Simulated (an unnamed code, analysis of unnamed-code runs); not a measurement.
# Preparing Al2O3 (R-3c) as a host crystal, part 3 of 3

Aim: the runs on the perfect crystal Al2O3 (R-3c) that a defect calculation needs first.

unnamed code; plane-wave PAW DFT, LDA; relaxation of the host's cell and atoms (the session's first sound run).

So far. Step 3 (Dielectric tensors of the host): The principal values of the electronic dielectric tensor are 3.22, 3.26 and 3.26. The principal values of the static dielectric tensor are 9.13, 9.13 and 11.02.

## 7. Defect free supercell relaxed from displaced atoms

This step: plane-wave PAW DFT, LDA; relaxation of the defect-free supercell from random displacements, a test of the host's stability (unnamed code).

pristine.rattled/input.yaml

```yaml
crystal:
  lattice:
    - [4.729244998, 2.7304309057, 8.5943921776]
    - [-4.729244998, 2.7304309057, 8.5943921776]
    - [0.0, -5.4608617123, 8.5943922091]
  atoms:
    - { symbol: Al, position: [0.4260122253, 0.4260122253, 0.4260122253] }
    - { symbol: Al, position: [0.1760122253, 0.1760122253, 0.1760122253] }
    - { symbol: Al, position: [0.3239877747, 0.3239877747, 0.3239877747] }
    - { symbol: Al, position: [0.0739877747, 0.0739877747, 0.0739877747] }
    - { symbol: O, position: [0.277929449, 0.472070551, 0.125] }
    - { symbol: O, position: [0.375, 0.222070551, 0.027929449] }
    - { symbol: O, position: [0.125, 0.277929449, 0.472070551] }
    - { symbol: O, position: [0.472070551, 0.125, 0.277929449] }
    - { symbol: O, position: [0.222070551, 0.027929449, 0.375] }
    - { symbol: O, position: [0.027929449, 0.375, 0.222070551] }
    - { symbol: Al, position: [0.4260122253, 0.4260122253, 0.9260122253] }
    - { symbol: Al, position: [0.1760122253, 0.1760122253, 0.6760122253] }
    - { symbol: Al, position: [0.3239877747, 0.3239877747, 0.8239877747] }
    - { symbol: Al, position: [0.0739877747, 0.0739877747, 0.5739877747] }
    - { symbol: O, position: [0.277929449, 0.472070551, 0.625] }
    - { symbol: O, position: [0.375, 0.222070551, 0.527929449] }
    - { symbol: O, position: [0.125, 0.277929449, 0.972070551] }
    - { symbol: O, position: [0.472070551, 0.125, 0.777929449] }
    - { symbol: O, position: [0.222070551, 0.027929449, 0.875] }
    - { symbol: O, position: [0.027929449, 0.375, 0.722070551] }
    - { symbol: Al, position: [0.4260122253, 0.9260122253, 0.4260122253] }
    - { symbol: Al, position: [0.1760122253, 0.6760122253, 0.1760122253] }
    - { symbol: Al, position: [0.3239877747, 0.8239877747, 0.3239877747] }
    - { symbol: Al, position: [0.0739877747, 0.5739877747, 0.0739877747] }
    - { symbol: O, position: [0.277929449, 0.972070551, 0.125] }
    - { symbol: O, position: [0.375, 0.722070551, 0.027929449] }
    - { symbol: O, position: [0.125, 0.777929449, 0.472070551] }
    - { symbol: O, position: [0.472070551, 0.625, 0.277929449] }
    - { symbol: O, position: [0.222070551, 0.527929449, 0.375] }
    - { symbol: O, position: [0.027929449, 0.875, 0.222070551] }
    - { symbol: Al, position: [0.4260122253, 0.9260122253, 0.9260122253] }
    - { symbol: Al, position: [0.1760122253, 0.6760122253, 0.6760122253] }
    - { symbol: Al, position: [0.3239877747, 0.8239877747, 0.8239877747] }
    - { symbol: Al, position: [0.0739877747, 0.5739877747, 0.5739877747] }
    - { symbol: O, position: [0.277929449, 0.972070551, 0.625] }
    - { symbol: O, position: [0.375, 0.722070551, 0.527929449] }
    - { symbol: O, position: [0.125, 0.777929449, 0.972070551] }
    - { symbol: O, position: [0.472070551, 0.625, 0.777929449] }
    - { symbol: O, position: [0.222070551, 0.527929449, 0.875] }
    - { symbol: O, position: [0.027929449, 0.875, 0.722070551] }
    - { symbol: Al, position: [0.9260122253, 0.4260122253, 0.4260122253] }
    - { symbol: Al, position: [0.6760122253, 0.1760122253, 0.1760122253] }
    - { symbol: Al, position: [0.8239877747, 0.3239877747, 0.3239877747] }
    - { symbol: Al, position: [0.5739877747, 0.0739877747, 0.0739877747] }
    - { symbol: O, position: [0.777929449, 0.472070551, 0.125] }
    - { symbol: O, position: [0.875, 0.222070551, 0.027929449] }
    - { symbol: O, position: [0.625, 0.277929449, 0.472070551] }
    - { symbol: O, position: [0.972070551, 0.125, 0.277929449] }
    - { symbol: O, position: [0.722070551, 0.027929449, 0.375] }
    - { symbol: O, position: [0.527929449, 0.375, 0.222070551] }
    - { symbol: Al, position: [0.9260122253, 0.4260122253, 0.9260122253] }
    - { symbol: Al, position: [0.6760122253, 0.1760122253, 0.6760122253] }
    - { symbol: Al, position: [0.8239877747, 0.3239877747, 0.8239877747] }
    - { symbol: Al, position: [0.5739877747, 0.0739877747, 0.5739877747] }
    - { symbol: O, position: [0.777929449, 0.472070551, 0.625] }
    - { symbol: O, position: [0.875, 0.222070551, 0.527929449] }
    - { symbol: O, position: [0.625, 0.277929449, 0.972070551] }
    - { symbol: O, position: [0.972070551, 0.125, 0.777929449] }
    - { symbol: O, position: [0.722070551, 0.027929449, 0.875] }
    - { symbol: O, position: [0.527929449, 0.375, 0.722070551] }
    - { symbol: Al, position: [0.9260122253, 0.9260122253, 0.4260122253] }
    - { symbol: Al, position: [0.6760122253, 0.6760122253, 0.1760122253] }
    - { symbol: Al, position: [0.8239877747, 0.8239877747, 0.3239877747] }
    - { symbol: Al, position: [0.5739877747, 0.5739877747, 0.0739877747] }
    - { symbol: O, position: [0.777929449, 0.972070551, 0.125] }
    - { symbol: O, position: [0.875, 0.722070551, 0.027929449] }
    - { symbol: O, position: [0.625, 0.777929449, 0.472070551] }
    - { symbol: O, position: [0.972070551, 0.625, 0.277929449] }
    - { symbol: O, position: [0.722070551, 0.527929449, 0.375] }
    - { symbol: O, position: [0.527929449, 0.875, 0.222070551] }
    - { symbol: Al, position: [0.9260122253, 0.9260122253, 0.9260122253] }
    - { symbol: Al, position: [0.6760122253, 0.6760122253, 0.6760122253] }
    - { symbol: Al, position: [0.8239877747, 0.8239877747, 0.8239877747] }
    - { symbol: Al, position: [0.5739877747, 0.5739877747, 0.5739877747] }
    - { symbol: O, position: [0.777929449, 0.972070551, 0.625] }
    - { symbol: O, position: [0.875, 0.722070551, 0.527929449] }
    - { symbol: O, position: [0.625, 0.777929449, 0.972070551] }
    - { symbol: O, position: [0.972070551, 0.625, 0.777929449] }
    - { symbol: O, position: [0.722070551, 0.527929449, 0.875] }
    - { symbol: O, position: [0.527929449, 0.875, 0.722070551] }
basis:
  ecutwfc: 420
  xc_grid: 2
hamiltonian:
  xc: lda
kpoints:
  mp_grid: { grid: [1, 1, 1] }
scf:
  occupations: { method: fermi_dirac, width: 0.01 }
  max_iter: 80
output:
  forces: true
relax:
  f_tol: 0.01
  max_steps: 120
  random_displacement: { amplitude: 0.08, seed: 6626 }
checkpoint:
  write: "../pristine.rattled.run"
  compress: false
  write_wavefunctions: false
  write_every: 100000
```

Started as:

```
> dft run input.yaml --threads 4 --pin off --max-ram 14131MiB --backend cpu --events-out ev --progress --plain --runs-dir out
```

Numbers of over 12 decimals in the logs are rounded to 6 here.

Output:

```text
[...]
Crystal: 80 atoms, lattice volume = 665.870 Å³
Basis set: ecut = 420 eV, 12965 PW (Γ), exchange–correlation on 144×144×144 points (8 copies of the dense FFT grid, shifted against one another)
Bands: 272, of which v1, the nominal top of the filled ones, is band 192 counted from 1 (191 counted from 0)
Symmetry: 1 space group operations
k-points: 1
[...]
SCF iter   1: F=—  HF=-43194.401763 eV  |F-HF|=—  |Δ(HF+E_count)|=         —  Δρ=1.67e-2  dr2=1.58e0  ethr=1.77e-3  ⟨swp⟩=8.0  Hψ=1411  notcnv=0  defer=24
[...]
SCF iter   6: F=-43193.896848 eV  HF=-43193.896849 eV  |F-HF|=7.75e-7  |Δ(HF+E_count)|=   6.67e-6  Δρ=2.05e-5  dr2=1.88e-6  ethr=6.51e-10  ⟨swp⟩=3.0  Hψ=813  notcnv=0
SCF 1 converged in 6 iterations: F = -43193.896848 eV  dr2 = 1.88e-6
[...]
relax step   1: F+E_penalty+E_count = -43193.89684816 eV  Δ(F+E_penalty+E_count) = +0.000e0 eV  max|allowed force component| = 2.885e0 eV/Å  Δτ_max = 0.0000 Å  (6 SCF iters, dr2 threshold 2.50e-6 eV, accepted)
[...]
relax step   2: F+E_penalty+E_count = -43196.64335183 eV  Δ(F+E_penalty+E_count) = -2.747e0 eV  max|allowed force component| = 1.854e0 eV/Å  Δτ_max = 0.0620 Å  (6 SCF iters, dr2 threshold 1.00e-4 eV, accepted)
relax step   3: F+E_penalty+E_count = -43198.39776344 eV  Δ(F+E_penalty+E_count) = -1.754e0 eV  max|allowed force component| = 2.914e-2 eV/Å  Δτ_max = 0.0826 Å  (6 SCF iters, dr2 threshold 1.00e-4 eV, accepted)
relax step   4: F+E_penalty+E_count = -43198.39776818 eV  Δ(F+E_penalty+E_count) = -4.745e-6 eV  max|allowed force component| = 2.897e-2 eV/Å  Δτ_max = 0.0000 Å  (4 SCF iters, accepted)
SCF iter   1: F=—  HF=-43198.397907 eV  |F-HF|=—  |Δ(HF+E_count)|=         —  Δρ=2.24e-4  dr2=2.66e-4  ethr=1.50e-6  ⟨swp⟩=2.0  Hψ=516  notcnv=0  defer=76
[...]
SCF iter   5: F=-43198.398435 eV  HF=-43198.398435 eV  |F-HF|=9.89e-9  |Δ(HF+E_count)|=   7.04e-8  Δρ=1.70e-6  dr2=1.52e-8  ethr=2.60e-11  ⟨swp⟩=4.0  Hψ=770  notcnv=0
SCF 5 converged in 5 iterations: F = -43198.398435 eV  dr2 = 1.52e-8
relax step   5: F+E_penalty+E_count = -43198.39843513 eV  Δ(F+E_penalty+E_count) = -6.669e-4 eV  max|allowed force component| = 4.552e-4 eV/Å  Δτ_max = 0.0029 Å  (5 SCF iters, accepted)
SCF converged after 5 iterations
Free energy (F): -43198.398435 eV
[...]
Internal energy: -43198.398435 eV  (E = F + TS)
E sigma→0 (E₀):  -43198.398435 eV
Fermi energy:    10.891906 eV
[...]
--- Forces (eV/Å), atoms counted from 1 ---
  atom   1  Al    -0.00014160    -0.00028101    -0.00000678
  atom   2  Al     0.00002768    -0.00016260     0.00019667
  atom   3  Al     0.00005701     0.00005324     0.00001837
  atom   4  Al     0.00027778     0.00030790    -0.00017125
  atom   5  O     -0.00007335     0.00015060     0.00023922
  atom   6  O     -0.00018240     0.00009576     0.00006682
  atom   7  O      0.00019383     0.00015798    -0.00007420
  atom   8  O      0.00002824    -0.00003830    -0.00031132
  atom   9  O      0.00013474     0.00013600    -0.00012963
  atom  10  O      0.00005272    -0.00025099     0.00034769
  atom  11  Al     0.00010578     0.00023762     0.00025623
  atom  12  Al    -0.00000121     0.00006260     0.00006405
  atom  13  Al    -0.00016049    -0.00006194    -0.00007055
  atom  14  Al    -0.00002527     0.00001982     0.00008283
  atom  15  O      0.00006176    -0.00003158     0.00008293
  atom  16  O      0.00008766    -0.00033994    -0.00007789
  atom  17  O      0.00001315     0.00003063     0.00023489
  atom  18  O     -0.00026040    -0.00000447     0.00007928
  atom  19  O      0.00000368     0.00016001     0.00006107
  atom  20  O     -0.00017125     0.00010068    -0.00022141
  atom  21  Al    -0.00012379     0.00004037    -0.00033334
  atom  22  Al    -0.00010554    -0.00013954     0.00029745
  atom  23  Al     0.00008686     0.00032872     0.00023443
  atom  24  Al     0.00005036     0.00019821    -0.00002732
  atom  25  O      0.00011963     0.00021284    -0.00023393
  atom  26  O      0.00017219     0.00024136     0.00004191
  atom  27  O      0.00002912    -0.00011220    -0.00014721
  atom  28  O     -0.00014008     0.00006697    -0.00012572
  atom  29  O      0.00017902    -0.00004480     0.00001943
  atom  30  O     -0.00010733     0.00006436     0.00009721
  atom  31  Al     0.00013864     0.00024549     0.00001804
  atom  32  Al     0.00021031     0.00024855     0.00000654
  atom  33  Al    -0.00011923    -0.00029246     0.00013386
  atom  34  Al     0.00003268    -0.00004640    -0.00011802
  atom  35  O      0.00011161     0.00014608    -0.00000903
  atom  36  O     -0.00006955    -0.00008848     0.00005523
  atom  37  O     -0.00010216    -0.00003083    -0.00008716
  atom  38  O     -0.00008574     0.00000362     0.00013836
  atom  39  O     -0.00000492     0.00028825     0.00025870
  atom  40  O     -0.00008182     0.00008410     0.00011494
[...]
atom  69  O     -0.00021667     0.00013152    -0.00013443
  atom  70  O      0.00003003    -0.00014126    -0.00003327
  atom  71  Al    -0.00013482    -0.00022977    -0.00008148
  atom  72  Al    -0.00022892    -0.00022606    -0.00014462
  atom  73  Al     0.00011812     0.00008654    -0.00031675
  atom  74  Al    -0.00000600    -0.00000717     0.00025116
  atom  75  O     -0.00045517    -0.00000673     0.00011848
  atom  76  O     -0.00013663    -0.00021942    -0.00013136
  atom  77  O      0.00023360    -0.00003407     0.00010417
  atom  78  O     -0.00001198    -0.00001772     0.00004060
  atom  79  O      0.00007336    -0.00033586     0.00017086
  atom  80  O      0.00000466     0.00015528     0.00017000
  max |Σ_I F_I| component: 1.21e-5 eV/Å
--- Relaxed structure (5 steps of the walk, 5 accepted, 0 SCFs on fresh bases) ---
  F+E_penalty+E_count = -43198.39843513 eV   max|allowed force component| = 4.552e-4 eV/Å
  atoms:
    - { symbol: Al, position: [0.426236, 0.425482, 0.426156] }
    - { symbol: Al, position: [0.176232, 0.175480, 0.176158] }
    - { symbol: Al, position: [0.324173, 0.323430, 0.324108] }
    - { symbol: Al, position: [0.074168, 0.073429, 0.074110] }
    - { symbol: O, position: [0.278277, 0.471373, 0.125135] }
    - { symbol: O, position: [0.375206, 0.221372, 0.028210] }
    - { symbol: O, position: [0.125200, 0.277535, 0.472058] }
    - { symbol: O, position: [0.472128, 0.124458, 0.278212] }
    - { symbol: O, position: [0.222125, 0.027534, 0.375134] }
    - { symbol: O, position: [0.028279, 0.374454, 0.222051] }
    - { symbol: Al, position: [0.426227, 0.425479, 0.926162] }
    - { symbol: Al, position: [0.176231, 0.175482, 0.676162] }
    - { symbol: Al, position: [0.324179, 0.323423, 0.824103] }
    - { symbol: Al, position: [0.074178, 0.073427, 0.574105] }
    - { symbol: O, position: [0.278283, 0.471378, 0.625130] }
    - { symbol: O, position: [0.375205, 0.221380, 0.528208] }
    - { symbol: O, position: [0.125205, 0.277529, 0.972054] }
    - { symbol: O, position: [0.472129, 0.124450, 0.778209] }
    - { symbol: O, position: [0.222124, 0.027530, 0.875137] }
    - { symbol: O, position: [0.028284, 0.374455, 0.722058] }
    - { symbol: Al, position: [0.426235, 0.925483, 0.426160] }
    - { symbol: Al, position: [0.176231, 0.675480, 0.176157] }
    - { symbol: Al, position: [0.324173, 0.823427, 0.324111] }
    - { symbol: Al, position: [0.074173, 0.573426, 0.074107] }
    - { symbol: O, position: [0.278277, 0.971377, 0.125139] }
    - { symbol: O, position: [0.375202, 0.721376, 0.028213] }
    - { symbol: O, position: [0.125203, 0.777534, 0.472056] }
    - { symbol: O, position: [0.472129, 0.624455, 0.278212] }
    - { symbol: O, position: [0.222125, 0.527535, 0.375130] }
    - { symbol: O, position: [0.028280, 0.874453, 0.222054] }
    - { symbol: Al, position: [0.426224, 0.925482, 0.926166] }
    - { symbol: Al, position: [0.176228, 0.675482, 0.676164] }
    - { symbol: Al, position: [0.324181, 0.823424, 0.824102] }
    - { symbol: Al, position: [0.074180, 0.573428, 0.574103] }
    - { symbol: O, position: [0.278281, 0.971378, 0.625133] }
    - { symbol: O, position: [0.375203, 0.721377, 0.528211] }
    - { symbol: O, position: [0.125207, 0.777529, 0.972054] }
    - { symbol: O, position: [0.472125, 0.624451, 0.778210] }
    - { symbol: O, position: [0.222122, 0.527526, 0.875136] }
    - { symbol: O, position: [0.028283, 0.874454, 0.722057] }
    - { symbol: Al, position: [0.926228, 0.425482, 0.426161] }
    - { symbol: Al, position: [0.676225, 0.175486, 0.176163] }
    - { symbol: Al, position: [0.824179, 0.323429, 0.324099] }
    - { symbol: Al, position: [0.574181, 0.073430, 0.074101] }
    - { symbol: O, position: [0.778282, 0.471381, 0.125128] }
    - { symbol: O, position: [0.875198, 0.221382, 0.028211] }
    - { symbol: O, position: [0.625209, 0.277530, 0.472053] }
    - { symbol: O, position: [0.972121, 0.124455, 0.278210] }
    - { symbol: O, position: [0.722124, 0.027531, 0.375136] }
    - { symbol: O, position: [0.528281, 0.374461, 0.222053] }
    - { symbol: Al, position: [0.926233, 0.425486, 0.926157] }
    - { symbol: Al, position: [0.676237, 0.175481, 0.676155] }
    - { symbol: Al, position: [0.824176, 0.323429, 0.824108] }
    - { symbol: Al, position: [0.574176, 0.073424, 0.574110] }
    - { symbol: O, position: [0.778282, 0.471376, 0.625134] }
    - { symbol: O, position: [0.875207, 0.221376, 0.528209] }
    - { symbol: O, position: [0.625202, 0.277535, 0.972055] }
    - { symbol: O, position: [0.972129, 0.124455, 0.778212] }
    - { symbol: O, position: [0.722129, 0.027536, 0.875128] }
    - { symbol: O, position: [0.528281, 0.374452, 0.722055] }
    - { symbol: Al, position: [0.926230, 0.925479, 0.426161] }
    - { symbol: Al, position: [0.676228, 0.675485, 0.176164] }
    - { symbol: Al, position: [0.824178, 0.823427, 0.324102] }
    - { symbol: Al, position: [0.574179, 0.573433, 0.074101] }
    - { symbol: O, position: [0.778283, 0.971381, 0.125129] }
    - { symbol: O, position: [0.875201, 0.721381, 0.028211] }
    - { symbol: O, position: [0.625207, 0.777529, 0.472056] }
    - { symbol: O, position: [0.972123, 0.624455, 0.278208] }
    - { symbol: O, position: [0.722127, 0.527529, 0.375135] }
    - { symbol: O, position: [0.528282, 0.874458, 0.222056] }
    - { symbol: Al, position: [0.926236, 0.925484, 0.926157] }
    - { symbol: Al, position: [0.676236, 0.675481, 0.676155] }
    - { symbol: Al, position: [0.824174, 0.823430, 0.824109] }
    - { symbol: Al, position: [0.574174, 0.573424, 0.574108] }
    - { symbol: O, position: [0.778285, 0.971372, 0.625134] }
    - { symbol: O, position: [0.875209, 0.721376, 0.528207] }
    - { symbol: O, position: [0.625199, 0.777537, 0.972056] }
    - { symbol: O, position: [0.972126, 0.624457, 0.778210] }
    - { symbol: O, position: [0.722128, 0.527537, 0.875127] }
    - { symbol: O, position: [0.528279, 0.874451, 0.722057] }
```

It took 18 s on 4 threads of Arm Neoverse V1, shared host; peak memory 0.8 GiB.

Relaxation path:

```tsv
step	energy less that of the first step (eV)	largest force component (eV/Å)
1	0.0000	2.8853
2	-2.7465	1.8544
3	-4.5009	0.0291
4	-4.5009	0.0290
5	-4.5016	0.0005
```

The relaxation ends 56 meV an atom lower than the displaced start, with a largest force component of 4.6e-4 eV/Å.

## 8. Outcome

| Property | Result |
| --- | --- |
| primitive cell vectors, lengths | 5.091, 5.091, 5.091 Å |
| electronic dielectric constant | principal values (3.22, 3.26, 3.26) |
| static dielectric constant | principal values (9.13, 9.13, 11.02) |
| gap on the k-mesh of the response run (PBEsol) | 6.38 eV |
| supercell relaxed in its symmetry less the displaced and relaxed one | 0.000 eV |
| energy an atom at the zone centre alone less that on the dense mesh | 0.006 eV |

Step 7: The energy fell by 4.502 eV from the randomly displaced start; the atoms end within 0.005 Å of the sites as typed, once the mean shift is taken out. The displaced cell ends within 0.01 eV of the symmetric one relaxed in its symmetry, so no lower structure shows in this supercell. The k-mesh can miss the band edges, so this gap is an upper bound at this level. All at zero temperature.

[Logs are printed without paths, hosts, clocks, repeated set-up lines and the standing remarks that a program may print on its own settings, such as how far it seeks lower states.]

[Hosts, paths, dates, database ids (printed as entryN), source tags and the programs' standing remarks are cut or masked in the printed files.]

[Runs of the host that timed out are not shown.]

[For some hosts the program warned that the k-mesh of the response run may be too coarse for force constants and the static dielectric constant; such warnings are not always shown.]
